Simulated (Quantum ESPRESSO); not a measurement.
# RbCl (Fm-3m): potentials for phonons, part 3 of 3

Wanted: the same phonon run on RbCl (Fm-3m) at several levels.

Quantum ESPRESSO 7.5; DFT LDA, scalar-relativistic, plane waves, PseudoDojo norm-conserving pseudopotentials.

So far, mean static dielectric tensor (ions relaxed, fixed cell): step 6 (zone-centre analysis) 4.86. The relaxed cell has a = 6.375 Å (conventional setting).

The database entry behind the starting cell differs from later determinations by our own check (about 0.5 % short), so it need not match the best structure at ambient conditions.

### Step 10. Zone-centre response, LDA, GBRV ultrasoft

Level of this step: DFT LDA, scalar-relativistic, plane waves, GBRV ultrasoft pseudopotentials (Quantum ESPRESSO).

It starts from a fresh copy of the ground state of step 9.

Contents of ph.in:

```
phonons
&inputph
   prefix = 'x'
   outdir = './tmp'
   fildyn = 'g.dyn'
   tr2_ph = 1.0d-18
   epsil = .true.
/
0.000000000000 0.000000000000 0.000000000000
```

On the command line:

```
$ OMP_NUM_THREADS=1 mpirun -n 4 ph.x -nk 4 -in ph.in > ph.out
```

The log of the run:

```text
[banners, grids, parts of the stress and lines that vanish by symmetry left out]
[banner, memory and clock lines left out]
Program PHONON v.7.5

[...]
Exchange-correlation= PZ
                           (   1   1   0   0   0   0   0)
[...]
kinetic-energy cut-off    =      40.0000  Ry
     charge density cut-off    =     240.0000  Ry
     convergence threshold     =      1.0E-18
[...]
Exchange-correlation= PZ
                           (   1   1   0   0   0   0   0)
[...]
q = (   0.0000000   0.0000000   0.0000000 )
     49 Sym.Ops. (with q -> -q+G )
     G cutoff =  441.1966  (  27317 G-vectors)     FFT grid: ( 45, 45, 45)
     G cutoff =  294.1310  (  15065 G-vectors)  smooth grid: ( 36, 36, 36)
     number of k points=    16
[...]
Mode symmetry, O_h (m-3m)  point group:
[...]
Dielectric constant
[...]
End of electric fields calculation
          Dielectric constant in cartesian axis
[...]
Ey  (        0.00000        1.15678       -0.00000 )
      Ez  (       -0.00000        0.00000        1.15678 )
           atom    2  Cl    Mean Z*:       -1.15916
      Ex  (       -1.15916       -0.00000       -0.00000 )
      Ey  (        0.00000       -1.15916       -0.00000 )
      Ez  (       -0.00000       -0.00000       -1.15916 )
          Effective charges Sum: Mean:       -0.00238
[...]
Effective charges (d Force / dE) in cartesian axis with asr applied:
           atom    1  Rb    Mean Z*:        1.15797
[...]
atom    2  Cl    Mean Z*:       -1.15797
[...]
q = (    0.000000000   0.000000000   0.000000000 )
[...]
freq (    1) =      -0.206880 [THz] =      -6.900763 [cm-1]
     freq (    2) =      -0.206880 [THz] =      -6.900763 [cm-1]
     freq (    3) =      -0.206880 [THz] =      -6.900763 [cm-1]
     freq (    4) =       3.953737 [THz] =     131.882481 [cm-1]
     freq (    5) =       3.953737 [THz] =     131.882481 [cm-1]
     freq (    6) =       3.953737 [THz] =     131.882481 [cm-1]
[...]
Mode symmetry, O_h (m-3m)  point group:
     freq (   1-   3) =         -6.9  [cm-1]   --> T_1u G_15  G_4- I
     freq (   4-   6) =        131.9  [cm-1]   --> T_1u G_15  G_4- I
```

Elapsed: 59 s, on 4 MPI ranks of Arm Neoverse V1, shared host.

This step gave:

```yaml
miss_of_the_charge_sum_rule: 0.002380 e
largest_acoustic_frequency_at_the_zone_centre_before_the_sum_rule: -6.9 cm⁻¹
mean_high_frequency_dielectric_constant: 2.524
```

Born charge (rows field, columns displacement), before the sum rule (e), principal values of the symmetric part by kind of site:

```
atom  atoms with these values    low  middle   high   mean
 Rb1                        1   1.16    1.16   1.16   1.16
 Cl2                        1  -1.16   -1.16  -1.16  -1.16
```

In full for Cl2:

```
-1.16  0.00  0.00
 0.00 -1.16  0.00
 0.00  0.00 -1.16
```

The acoustic modes at Γ come out as far as 6.9 cm⁻¹ from zero, where they should vanish, a small numerical error; the Born charges miss their sum rule by 0.0024 e, which is good.

### Step 11. Modes with the sum rule, LDA, GBRV ultrasoft

Contents of dynmat.in:

```
&input
   fildyn = 'g.dyn'
   asr = 'simple'
   fileig = 'dynmat.eig'
   lperm = .true.
/
```

On the command line:

```
$ dynmat.x -in dynmat.in > dynmat.out
```

The log of the run:

```text
[banners, grids, parts of the stress and lines that vanish by symmetry left out]
[banner, memory and clock lines left out]
Program DYNMAT v.7.5

     Reading Dynamical Matrix from file g.dyn
     ...Force constants read
     ...epsilon and Z* read
     A direction for q was not specified:TO-LO splitting will be absent

     Polarizability (A^3 units)
     multiply by 0.663087 for Clausius-Mossotti correction
         7.858111    0.000000    0.000000
         0.000000    7.858111    0.000000
[...]
IR activities are in (D/A)^2/amu units

# mode   [cm-1]    [THz]      IR
    1     -0.00   -0.0000    0.0000
    2     -0.00   -0.0000    0.0000
    3     -0.00   -0.0000    0.0000
    4    132.06    3.9592    1.2346
    5    132.06    3.9592    1.2346
    6    132.06    3.9592    1.2346

Electronic dielectric permittivity tensor (relative, adimensional)
[...]
... with zone-center polar mode contributions
[...]
0.000000    4.854856    0.000000
         0.000000    0.000000    4.854856
```

Wall time 0.46 s (1 thread).

Read from the output:

```yaml
highest_optical_zone_centre_mode_no_lo_to_term: 132.1 cm⁻¹
lowest_optical_zone_centre_mode: 132.1 cm⁻¹
mean_static_dielectric_constant: 4.855
```

Unit eigenvectors of the mass-weighted matrix after the sum rule; no LO-TO term. The modes at Γ (shares of kinetic energy by element, %):

```
mode  frequency (cm⁻¹)  symmetry  Rb %  Cl %
   1               0.0  acoustic    71    29
   2               0.0  acoustic    71    29
   3               0.0  acoustic    71    29
   4             132.1       T1u    29    71
   5             132.1       T1u    29    71
   6             132.1       T1u    29    71
```

With LDA and GBRV ultrasoft the highest optical mode lies at 132 cm⁻¹, +0.1 % from the first level, in a cell 0.1 % smaller.

### Step 12. Modes along a direction of q (0 0 1)

Contents of dynmat.in:

```
&input
   fildyn = 'g.dyn'
   asr = 'simple'
   fileig = 'dynmat.eig'
   q(1) = 0.0
   q(2) = 0.0
   q(3) = 1.0
/
```

On the command line:

```
$ dynmat.x -in dynmat.in > dynmat.out
```

The log of the run:

```text
[banner, memory and clock lines left out]
Program DYNMAT v.7.5

     Reading Dynamical Matrix from file g.dyn
     ...Force constants read
     ...epsilon and Z* read

     Polarizability (A^3 units)
     multiply by 0.663087 for Clausius-Mossotti correction
         7.858111    0.000000    0.000000
         0.000000    7.858111    0.000000
         0.000000    0.000000    7.858111

     IR activities are in (D/A)^2/amu units

# mode   [cm-1]    [THz]      IR
    1     -0.00   -0.0000    0.0000
    2     -0.00   -0.0000    0.0000
    3     -0.00   -0.0000    0.0000
    4    132.06    3.9592    1.2346
    5    132.06    3.9592    1.2346
    6    183.15    5.4906    1.2346
```

It took 0.45 s on 1 thread.

Numbers from this step:

* highest mode moved by the LO-TO term: 183.2 cm⁻¹

Zone-centre frequencies as printed; negative means imaginary. Modes:

```
mode  frequency (cm⁻¹)
   1                 0
   2                 0
   3                 0
   4             132.1
   5             132.1
   6             183.2
```

The field moves one mode, from 132 to 183 cm⁻¹; the others stay.

### Step 13. All levels side by side

Simple sum rule. Levels:

```
functional                  potentials  ecutwfc (Ry)  k mesh  volume (Å³/atom)  pressure (GPa)  gap (eV)  optical mode 1 (cm⁻¹)  optical mode 2 (cm⁻¹)  optical mode 3 (cm⁻¹)  mean ε∞  CPU time (s)
       LDA  PseudoDojo norm-conserving            56   6x6x6             32.43           -0.03     4.848                  131.9                  131.9                  131.9    2.521           294
       LDA              GBRV ultrasoft            40   6x6x6             32.39           -0.01     4.851                  132.1                  132.1                  132.1    2.524         249.7
```

### Step 14. Summary of results

```
space group after relaxation                                                        : Fm-3m
volume per atom                                                                     : 32.4 Å³
gap on the k-mesh                                                                   : 4.85 eV
highest optical zone-centre mode (no LO-TO term)                                    : 131.9 cm⁻¹
highest mode moved by the LO-TO term                                                : 183.1 cm⁻¹
mean high-frequency dielectric constant                                             : 2.52
largest Born charge in size (third of the trace)                                    : 1.16 e
mean static dielectric constant                                                     : 4.86
imaginary optical modes at the zone centre, first level (no q mesh in this session) : none
highest listed optical mode, LDA with PseudoDojo NC                                 : 131.9 cm⁻¹
highest listed optical mode, LDA with GBRV ultrasoft                                : 132.1 cm⁻¹
```

What this shows: Counted from their means, the levels span 0.1 % in volume and 0.1 % in the highest listed mode, with one functional throughout. Left out of this account: PBE with PseudoDojo NC, since it is gradient-corrected and no frozen-mode check or second program bears its response out. What is said of the levels holds for those shown. At the LDA level the optical modes of RbCl (Fm-3m) at the zone centre (no LO-TO term) lie at 132 cm⁻¹. Along the directions run, the highest mode that the macroscopic field moves lies at 183 cm⁻¹. Lattice motion raises the mean dielectric constant from 2.521 to 4.856. The Born charge of Cl is -1.159 e against a formal charge of -1, somewhat above it. The Lyddane-Sachs-Teller relation holds: (ωLO/ωTO)² is 1.93 and ε₀/ε∞ is 1.93. These are harmonic frequencies at zero temperature: anharmonic shifts and linewidths and thermal expansion are left out. The LDA runs differ in the fit of the correlation energy, Perdew-Zunger in some and Perdew-Wang in others.

[Host names and launcher messages were left out of these logs when they were recorded.]

[Logs are printed without paths, hosts, clocks, repeated set-up lines and the standing remarks that a program may print on its own settings, such as how far it seeks lower states.]

[Hosts, paths, dates, database ids (printed as entryN), source tags and the programs' standing remarks are cut or masked in the printed files.]
